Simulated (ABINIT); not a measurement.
**Selenium (P3_121, 3 atoms a cell): a self-consistent loop beyond G0W0, cycle by cycle**

Wanted: G0W0 and self-consistent gaps of Selenium (P3_121, 3 atoms a cell), with the cost of the cycles.

Main program and level: ABINIT 10.8.3; PBE and many-body steps on it, plane waves.

**What was measured.**

- Gap 1.68 eV: quasiparticle gap from dI/dV; STS; 78 K; film (ultrathin trigonal Se film on Te film) (“Selenium / Tellurium Two-Dimensional Structures: from Isovalent Se Dopants in Te to Atomically Thin Se Films”, 2023, arxiv:2307.02723).

- Gap 1.95 ± 0.04 eV: optical gap from Tauc plot, consistent with EQE derivative; UV-vis absorption; film (evaporated film annealed at 200 C for 2 min) (“Ultrathin high band gap solar cells with improved efficiencies from the world’s oldest photovoltaic material”, 2017, pmc:5613033).

## 1. Set-up

Symmetry: P3_121, No. 152, trigonal system. The conventional cell has a = 4.366 Å, b = 4.366 Å, c = 4.954 Å, α = 90.00°, β = 90.00°, γ = 120.00°. Nearest to Se lie 2 Se at 2.37 Å.

The cell and positions come from the Crystallography Open Database and are kept as given unless a step says otherwise.

## 2. Empty states on the mesh, 3×3×2 mesh, 105 bands

This step: ABINIT 10.8.3; DFT, PBE, plane waves, norm-conserving pseudopotentials.

The sums over transitions need many empty states on a uniform mesh; this step solves for them.

File run.abi:

```
acell 3*1.0 Angstrom
rprim 
  4.366199999998 0.000000000000 0.000000000000
  -2.183099999999 3.781240118002 0.000000000000
  0.000000000000 0.000000000000 4.953600000000
ntypat 1
znucl 34
natom 3
typat 1 1 1
xred 
  0.225400000000 -0.000000000000 0.333333333333
  -0.000000000000 0.225400000000 0.666666666667
  0.774600000000 0.774600000000 0.000000000000
pp_dirpath "pseudos"
pseudos "Se.upf"
ecut 48
ngkpt 3 3 2
nshiftk 1
shiftk 0 0 0
kptopt 1
chksymbreak 0
iscf -2
irdden 1
istwfk *1
nband 105
nbdbuf 8
tolwfr 1e-09
nstep 60
prtvol 0
indata_prefix "in"
outdata_prefix "out"
tmpdata_prefix "tmp"
```

On the command line:

```
> OMP_NUM_THREADS=1 mpirun -n 4 abinit run.abi > log
```

Numbers of over 12 decimals in the logs are rounded to 6 here.

Log:

```text
.Version 10.8.3 of ABINIT. v10.8.2 released Aug 2026.

 Symmetries : space group P3_1 2 1 (#152); Bravais hP (primitive hexag.)
[... echo of the input left out ...]
== DATASET  1 ==================================================================
-   mpi_nproc: 4, omp_nthreads: 1 (-1 if OMP is not activated)

--- !DatasetInfo
iteration_state: {dtset: 1, }
dimensions: {natom: 3, nkpt: 6, mband: 105, nsppol: 1, nspinor: 1, nspden: 1, mpw: 8799, }
cutoff_energies: {ecut:  48.0, pawecutdg:  -1.0, }
[...]
1.48968    1.57737    1.57737    1.58308    1.58637    1.62598    1.62598    1.64372
   1.66082    1.66082    1.71073    1.74359    1.79836    1.79858    1.80953    1.81063
   1.84063
 prteigrs : prtvol=0 or 1, do not print more k-points.

== END DATASET(S) ==============================================================
================================================================================

 -outvars: echo values of variables after computation  --------
            nband         105
             nkpt           6
          spgroup         152
 [... the other variables as echoed above ...]

 Calculation completed.
```

It took 43 s on 4 MPI ranks of Intel Xeon 6975P-C (Granite Rapids), shared host; peak memory 0.44 GiB.

Numbers from this step:

- gap: 1.265 eV
- k of the valence top: 0.3333, 0.3333, 0.5
- k of the conduction bottom: 0.3333, 0.3333, 0.5
- least direct gap: 1.265 eV
- k points computed: 6
- lowest point of the top converged band, above the valence top: 39.71 eV

On this mesh the gap is 1.265 eV.

The density comes from a self-consistent run that is not shown.

## 3. Screening, 3×3×2 mesh, 97 bands, screening to 108.8 eV

The RPA dielectric matrix is built and inverted for each q.

This step: RPA screening on PBE, plane waves, norm-conserving pseudopotentials.

Edit run.abi of step 2 so:

```diff
@@ -21,10 +21,11 @@
 chksymbreak 0
-iscf -2
-irdden 1
 istwfk *1
-nband 105
-nbdbuf 8
-tolwfr 1e-09
-nstep 60
-prtvol 0
+occopt 1
+irdwfk 1
+optdriver 3
+nband 97
+ecuteps 4
+inclvkb 2
+awtr 1
+symchi 1
 indata_prefix "in"
```

Log:

```text
.Version 10.8.3 of ABINIT. v10.8.2 released Aug 2026.

 Symmetries : space group P3_1 2 1 (#152); Bravais hP (primitive hexag.)
[... echo of the input left out ...]
== DATASET  1 ==================================================================
-   mpi_nproc: 4, omp_nthreads: 1 (-1 if OMP is not activated)

--- !DatasetInfo
iteration_state: {dtset: 1, }
dimensions: {natom: 3, nkpt: 6, mband: 97, nsppol: 1, nspinor: 1, nspden: 1, mpw: 8799, }
cutoff_energies: {ecut:  48.0, pawecutdg:  -1.0, }
electrons: {nelect:   7.20000000E+01, charge:   0.00000000E+00, occopt:   1.00000000E+00, tsmear:   1.00000000E-02, }

 SCREENING: Calculation of the susceptibility and dielectric matrices

 Based on a program developped by R.W. Godby, V. Olevano, G. Onida, and L. Reining.
 Incorporated in ABINIT by V. Olevano, G.-M. Rignanese, and M. Torrent.
.Using double precision arithmetic ; gwpc =  8

[... cell and pseudopotentials left out ...]
--------------------------------------------------------------------------------

 ==== K-mesh for the wavefunctions ====
 Number of points in the irreducible wedge :     6
[... list of points left out ...]
 Together with  6 symmetry operations and time-reversal symmetry
 yields    18 points in the full Brillouin Zone.

 ==== Q-mesh for the screening function ====
 Number of points in the irreducible wedge :     6
[... list of points left out ...]
 Together with  6 symmetry operations and time-reversal symmetry
 yields    18 points in the full Brillouin Zone.

 setmesh: FFT mesh size selected  =    36x   36x   45
          total number of points  =        58320

 vcoul_init : cutoff-mode = AUXILIARY_FUNCTION
 q-points for optical limit:   1
     1)      0.000010    0.000020    0.000030

- screening: taking advantage of time-reversal symmetry
- Maximum band index for partially occupied states nbvw = 36
- Remaining bands to be divided among processors   nbcw = 61
- Number of bands treated by each node ~15

 Number of electrons calculated from density =   72.0000; Expected =   72.0000
 average of density, n =  0.130460
 r_s =    1.2231
 omega_plasma =   34.8413 [eV]

 calculating chi0 at frequencies [eV] :
  1    0.000000E+00    0.000000E+00
  2    0.000000E+00    3.484128E+01

--------------------------------------------------------------------------------
  q-point number  1        q = ( 0.000000, 0.000000, 0.000000) [r.l.u.]
--------------------------------------------------------------------------------
[... chi0 elements left out ...]
 For q-point:  0.000010 0.000020 0.000030
  dielectric constant =  15.6502
  dielectric constant without local fields =  17.8146

  Average fulfillment of the sum rule on Im[epsilon] for q-point    1 :     24.03  [%]
[... wings left out ...]
  q-point number  2        q = ( 0.333333, 0.000000, 0.000000) [r.l.u.]
--------------------------------------------------------------------------------
[... chi0 elements left out ...]
  Average fulfillment of the sum rule on Im[epsilon] for q-point    2 :     26.91  [%]

 [... 4 further q-points ...]
```

Wall time 49 s (4 MPI ranks); peak memory 1.7 GiB.

This step gave:

```
ε∞ with local fields, on this mesh, along the program's q direction : 15.65
the same without local fields                                       : 17.81
plasma frequency                                                    : 34.84 eV
plane waves in the screening matrix                                 : 225
```

Local fields lower ε∞ by 12 %. On a Γ-centred mesh this coarse the value itself is usually too large, while a short band sum pulls it down.

## 4. G0W0

The self-energy is evaluated for the states that the input lists, and the levels follow from it, in one-shot runs by the linearised quasiparticle equation.

This step: G0W0 on PBE, plane waves, norm-conserving pseudopotentials.

Edit run.abi of step 3 so:

```diff
@@ -24,8 +24,17 @@
 irdwfk 1
-optdriver 3
+optdriver 4
 nband 97
+gwcalctyp 0
+ecutsigx 48
+symsigma 1
+nkptgw 2
+kptgw 
+  0.3333333333 0.3333333333 0.5000000000
+  0.0000000000 0.0000000000 0.0000000000
+bdgw 
+  35 39
+  34 38
 ecuteps 4
-inclvkb 2
-awtr 1
-symchi 1
+irdscr 1
+ppmodel 1
 indata_prefix "in"
```

Log:

```text
.Version 10.8.3 of ABINIT. v10.8.2 released Aug 2026.

 Symmetries : space group P3_1 2 1 (#152); Bravais hP (primitive hexag.)
[... echo of the input left out ...]
== DATASET  1 ==================================================================
-   mpi_nproc: 4, omp_nthreads: 1 (-1 if OMP is not activated)

--- !DatasetInfo
iteration_state: {dtset: 1, }
dimensions: {natom: 3, nkpt: 6, mband: 97, nsppol: 1, nspinor: 1, nspden: 1, mpw: 8799, }
cutoff_energies: {ecut:  48.0, pawecutdg:  -1.0, }
electrons: {nelect:   7.20000000E+01, charge:   0.00000000E+00, occopt:   1.00000000E+00, tsmear:   1.00000000E-02, }

 SIGMA: Calculation of the GW corrections

 Based on a program developped by R.W. Godby, V. Olevano, G. Onida, and L. Reining.
 Incorporated in ABINIT by V. Olevano, G.-M. Rignanese, and M. Torrent.
.Using double precision arithmetic ; gwpc =  8

[... cell and pseudopotentials left out ...]
--------------------------------------------------------------------------------

 ==== K-mesh for the wavefunctions ====
 Number of points in the irreducible wedge :     6
[... list of points left out ...]
 Together with  6 symmetry operations and time-reversal symmetry
 yields    18 points in the full Brillouin Zone.

 ==== Q-mesh for screening function ====
 Number of points in the irreducible wedge :     6
[... list of points left out ...]
 Together with  6 symmetry operations and time-reversal symmetry
 yields    18 points in the full Brillouin Zone.

 vcoul_init : cutoff-mode = AUXILIARY_FUNCTION
 q-points for optical limit:   1
     1)      0.000010    0.000020    0.000030
 setmesh: FFT mesh size selected  =    45x   45x   60
          total number of points  =       121500

 Number of electrons calculated from density =   72.0000; Expected =   72.0000
 average of density, n =  0.130460
 r_s =    1.2231
 omega_plasma =   34.8413 [eV]

 === KS Band Gaps ===
  >>>> For spin  1
   Minimum direct gap =   1.2655 [eV], located at k-point      :   0.3333  0.3333  0.5000
   Fundamental gap    =   1.2655 [eV], Top of valence bands at :   0.3333  0.3333  0.5000
                                       Bottom of conduction at :   0.3333  0.3333  0.5000
 SIGMA fundamental parameters:
 PLASMON POLE MODEL  1
 number of plane-waves for SigmaX                 8795
 number of plane-waves for SigmaC and W            225
 number of plane-waves for wavefunctions          8795
 number of bands                                    97
 number of independent spin polarizations            1
 number of spinorial components                      1
 number of k-points in IBZ                           6
 number of q-points in IBZ                           6
 number of symmetry operations                       6
 number of k-points in BZ                           18
 number of q-points in BZ                           18
 number of frequencies for dSigma/dE                 9
 frequency step for dSigma/dE [eV]                0.25
 number of omega for Sigma on real axis              0
 max omega for Sigma on real axis  [eV]           0.00
 zcut for avoiding poles [eV]                     0.10

 EPSILON^-1 parameters (SCR file):
 dimension of the eps^-1 matrix on file            225
 dimension of the eps^-1 matrix used               225
 number of plane-waves for wavefunctions          8795
 number of bands                                    97
 number of q-points in IBZ                           6
 number of frequencies                               2
 number of real frequencies                          1
 number of imag frequencies                          1

 matrix elements of self-energy operator (all in [eV])

 Perturbative Calculation

--- !SelfEnergy_ee
iteration_state: {dtset: 1, }
kpoint     : [   0.333,    0.333,    0.500, ]
spin       : 1
KS_gap     :    1.265
QP_gap     :    1.916
Delta_QP_KS:    0.650
data: !SigmaeeData |
     Band     E0 <VxcDFT>   SigX SigC(E0)      Z dSigC/dE  Sig(E)    E-E0       E
       35   4.063 -14.649 -16.594   2.025   0.783  -0.278 -14.587   0.063   4.125
       36   4.063 -14.649 -16.594   2.025   0.783  -0.278 -14.587   0.063   4.125
       37   5.328 -14.104  -9.979  -3.220   0.787  -0.270 -13.391   0.713   6.041
       38   7.001 -14.217  -9.622  -3.521   0.784  -0.276 -13.375   0.842   7.843
       39   7.001 -14.217  -9.622  -3.521   0.784  -0.276 -13.375   0.842   7.843

--- !SelfEnergy_ee
iteration_state: {dtset: 1, }
kpoint     : [   0.000,    0.000,    0.000, ]
spin       : 1
KS_gap     :    2.307
QP_gap     :    3.125
Delta_QP_KS:    0.819
data: !SigmaeeData |
     Band     E0 <VxcDFT>   SigX SigC(E0)      Z dSigC/dE  Sig(E)    E-E0       E
       34   2.238 -13.221 -16.292   2.852   0.770  -0.299 -13.389  -0.169   2.069
       35   2.238 -13.221 -16.292   2.852   0.770  -0.299 -13.389  -0.169   2.069
       36   3.870 -14.182 -16.767   2.533   0.777  -0.286 -14.223  -0.041   3.829
       37   6.177 -14.122  -9.738  -3.393   0.785  -0.274 -13.344   0.778   6.955
       38   6.177 -14.122  -9.738  -3.393   0.785  -0.274 -13.344   0.778   6.955

== END DATASET(S) ==============================================================
================================================================================

 -outvars: echo values of variables after computation  --------
           etotal      0.0000000000E+00
            nband          97
             nkpt           6
          spgroup         152
 [... the other variables as echoed above ...]

 Calculation completed.
```

It took 7.3 s on 4 MPI ranks; peak memory 1.1 GiB; 29 s of CPU time.

This step gave:

```yaml
g0w0_gap_on_the_points_computed: 1.916 eV
starting_gap_on_the_mesh: 1.265 eV
k_of_the_valence_top: 0.3333, 0.3333, 0.5
k_of_the_conduction_bottom: 0.3333, 0.3333, 0.5
z_at_the_valence_top: 0.783
z_at_the_conduction_bottom: 0.787
least_direct_g0w0_gap_on_the_computed_points: 1.916 eV
```

The gap on the mesh goes from 1.27 eV to 1.92 eV, a correction of +0.65 eV.

## 5. QSGW, cycle 1

This step: QSGW on PBE, plane waves, norm-conserving pseudopotentials.

Edit run.abi of step 4 so:

```diff
@@ -26,12 +26,20 @@
 nband 97
-gwcalctyp 0
+gwcalctyp 28
 ecutsigx 48
-symsigma 1
-nkptgw 2
+symsigma 0
+nkptgw 6
 kptgw 
+  0.0000000000 0.0000000000 0.0000000000
+  0.3333333333 0.0000000000 0.0000000000
+  0.3333333333 0.3333333333 0.0000000000
+  0.0000000000 0.0000000000 0.5000000000
+  0.3333333333 0.0000000000 0.5000000000
   0.3333333333 0.3333333333 0.5000000000
-  0.0000000000 0.0000000000 0.0000000000
 bdgw 
-  35 39
-  34 38
+  31 53
+  31 53
+  31 53
+  31 53
+  31 53
+  31 53
 ecuteps 4
@@ -39,2 +47,3 @@
 ppmodel 1
+rhoqpmix 0.3
 indata_prefix "in"
```

Log:

```text
.Version 10.8.3 of ABINIT. v10.8.2 released Aug 2026.

 Symmetries : space group P3_1 2 1 (#152); Bravais hP (primitive hexag.)
[... echo of the input left out ...]
== DATASET  1 ==================================================================
-   mpi_nproc: 4, omp_nthreads: 1 (-1 if OMP is not activated)

--- !DatasetInfo
iteration_state: {dtset: 1, }
dimensions: {natom: 3, nkpt: 6, mband: 97, nsppol: 1, nspinor: 1, nspden: 1, mpw: 8799, }
cutoff_energies: {ecut:  48.0, pawecutdg:  -1.0, }
electrons: {nelect:   7.20000000E+01, charge:   0.00000000E+00, occopt:   1.00000000E+00, tsmear:   1.00000000E-02, }

 SIGMA: Calculation of the GW corrections

 Based on a program developped by R.W. Godby, V. Olevano, G. Onida, and L. Reining.
 Incorporated in ABINIT by V. Olevano, G.-M. Rignanese, and M. Torrent.
.Using double precision arithmetic ; gwpc =  8

[... cell and pseudopotentials left out ...]
--------------------------------------------------------------------------------

 ==== K-mesh for the wavefunctions ====
 Number of points in the irreducible wedge :     6
[... list of points left out ...]
 Together with  6 symmetry operations and time-reversal symmetry
 yields    18 points in the full Brillouin Zone.

 ==== Q-mesh for screening function ====
 Number of points in the irreducible wedge :     6
[... list of points left out ...]
 Together with  6 symmetry operations and time-reversal symmetry
 yields    18 points in the full Brillouin Zone.

 vcoul_init : cutoff-mode = AUXILIARY_FUNCTION
 q-points for optical limit:   1
     1)      0.000010    0.000020    0.000030
 setmesh: FFT mesh size selected  =    45x   45x   60
          total number of points  =       121500

 Number of electrons calculated from density =   72.0000; Expected =   72.0000
[...]
KS_gap     :    2.313
QP_gap     :    3.190
Delta_QP_KS:    0.877
data: !SigmaeeData |
     Band     E_DFT   <VxcDFT>   E(N-1)  <Hhartree>   SigX  SigC[E(N-1)]    Z     dSigC/dE  Sig[E(N)]  DeltaE  E(N)_pert E(N)_diago
[...]
--- !SelfEnergy_ee
iteration_state: {dtset: 1, }
kpoint     : [   0.333,    0.333,    0.500, ]
spin       : 1
KS_gap     :    1.265
QP_gap     :    2.091
Delta_QP_KS:    0.825
data: !SigmaeeData |
     Band     E_DFT   <VxcDFT>   E(N-1)  <Hhartree>   SigX  SigC[E(N-1)]    Z     dSigC/dE  Sig[E(N)]  DeltaE  E(N)_pert E(N)_diago
[...]
52    20.248   -10.836    20.248    31.084    -4.388    -5.977     1.000     0.000   -10.366     0.470    20.718    20.740
       53    20.248   -10.836    20.248    31.084    -4.388    -5.981     1.000     0.000   -10.369     0.466    20.714    20.745

 New Fermi energy :        1.884728E-01 Ha ,    5.128607E+00 eV

 === QP Band Gaps ===
  >>>> For spin  1
   Minimum direct gap =   2.0652 [eV], located at k-point      :   0.3333  0.3333  0.5000
   Fundamental gap    =   1.9726 [eV], Top of valence bands at :   0.3333  0.3333  0.5000
                                       Bottom of conduction at :   0.0000  0.0000  0.5000

 writing QP data on file : out_QPS

 Convergence of QP corrections
 >>>>> For spin  1 <<<<<
.  kptgw no:  1; Maximum DeltaE = ( -12.853   0.011) for band index:  8
.  kptgw no:  2; Maximum DeltaE = (  -0.043  -0.001) for band index:  9
.  kptgw no:  3; Maximum DeltaE = (  -0.159  -0.001) for band index:  9
.  kptgw no:  4; Maximum DeltaE = (  -0.223  -0.003) for band index:  9
.  kptgw no:  5; Maximum DeltaE = (  -0.114   0.000) for band index:  9
.  kptgw no:  6; Maximum DeltaE = (  -0.290   0.006) for band index:  8

== END DATASET(S) ==============================================================
================================================================================

 -outvars: echo values of variables after computation  --------
           etotal      0.0000000000E+00
            nband          97
             nkpt           6
          spgroup         152
 [... the other variables as echoed above ...]

 Calculation completed.
```

Elapsed: 2 min, on 4 MPI ranks; peak memory 2.5 GiB; 8 min of CPU time.

This step gave:

```yaml
quasiparticle_gap_on_the_mesh: 1.973 eV
gap_of_the_density_functional_on_the_mesh: 1.265 eV
k_of_the_valence_top: 0.3333, 0.3333, 0.5
k_of_the_conduction_bottom: 0, 0, 0.5
z_at_the_valence_top: 1
z_at_the_conduction_bottom: 1
least_direct_quasiparticle_gap_on_the_computed_points: 2.065 eV
```

Against G0W0 in ABINIT (3×3×2 mesh, 97 bands, screening to 108.8 eV, Godby-Needs plasmon pole), the gap moves by +0.057 eV.

(Part 1 of 3 ends here.)

[Paths, hosts, dates, memory and timing lines, banners, echoed tables and standing remarks are left out of the program output.]

[Logs are printed without paths, hosts, clocks, repeated set-up lines and the standing remarks that a program may print on its own settings, such as how far it seeks lower states.]

[Runs of the session that timed out or met a known fault of the program may be left out.]

[Hosts, paths, dates, database ids (printed as entryN), source tags and the programs' standing remarks are cut or masked in the printed files.]

[G0W0 gaps are taken among the corrected bands and points alone; a level outside them can change the order at an edge.]

[Where the unnamed code stands beside ABINIT at settings called matched, ABINIT's density can come from a denser mesh and the files from another edition; pairs whose starting gaps differed by over 0.03 eV were left out, so agreement reads better than it is.]
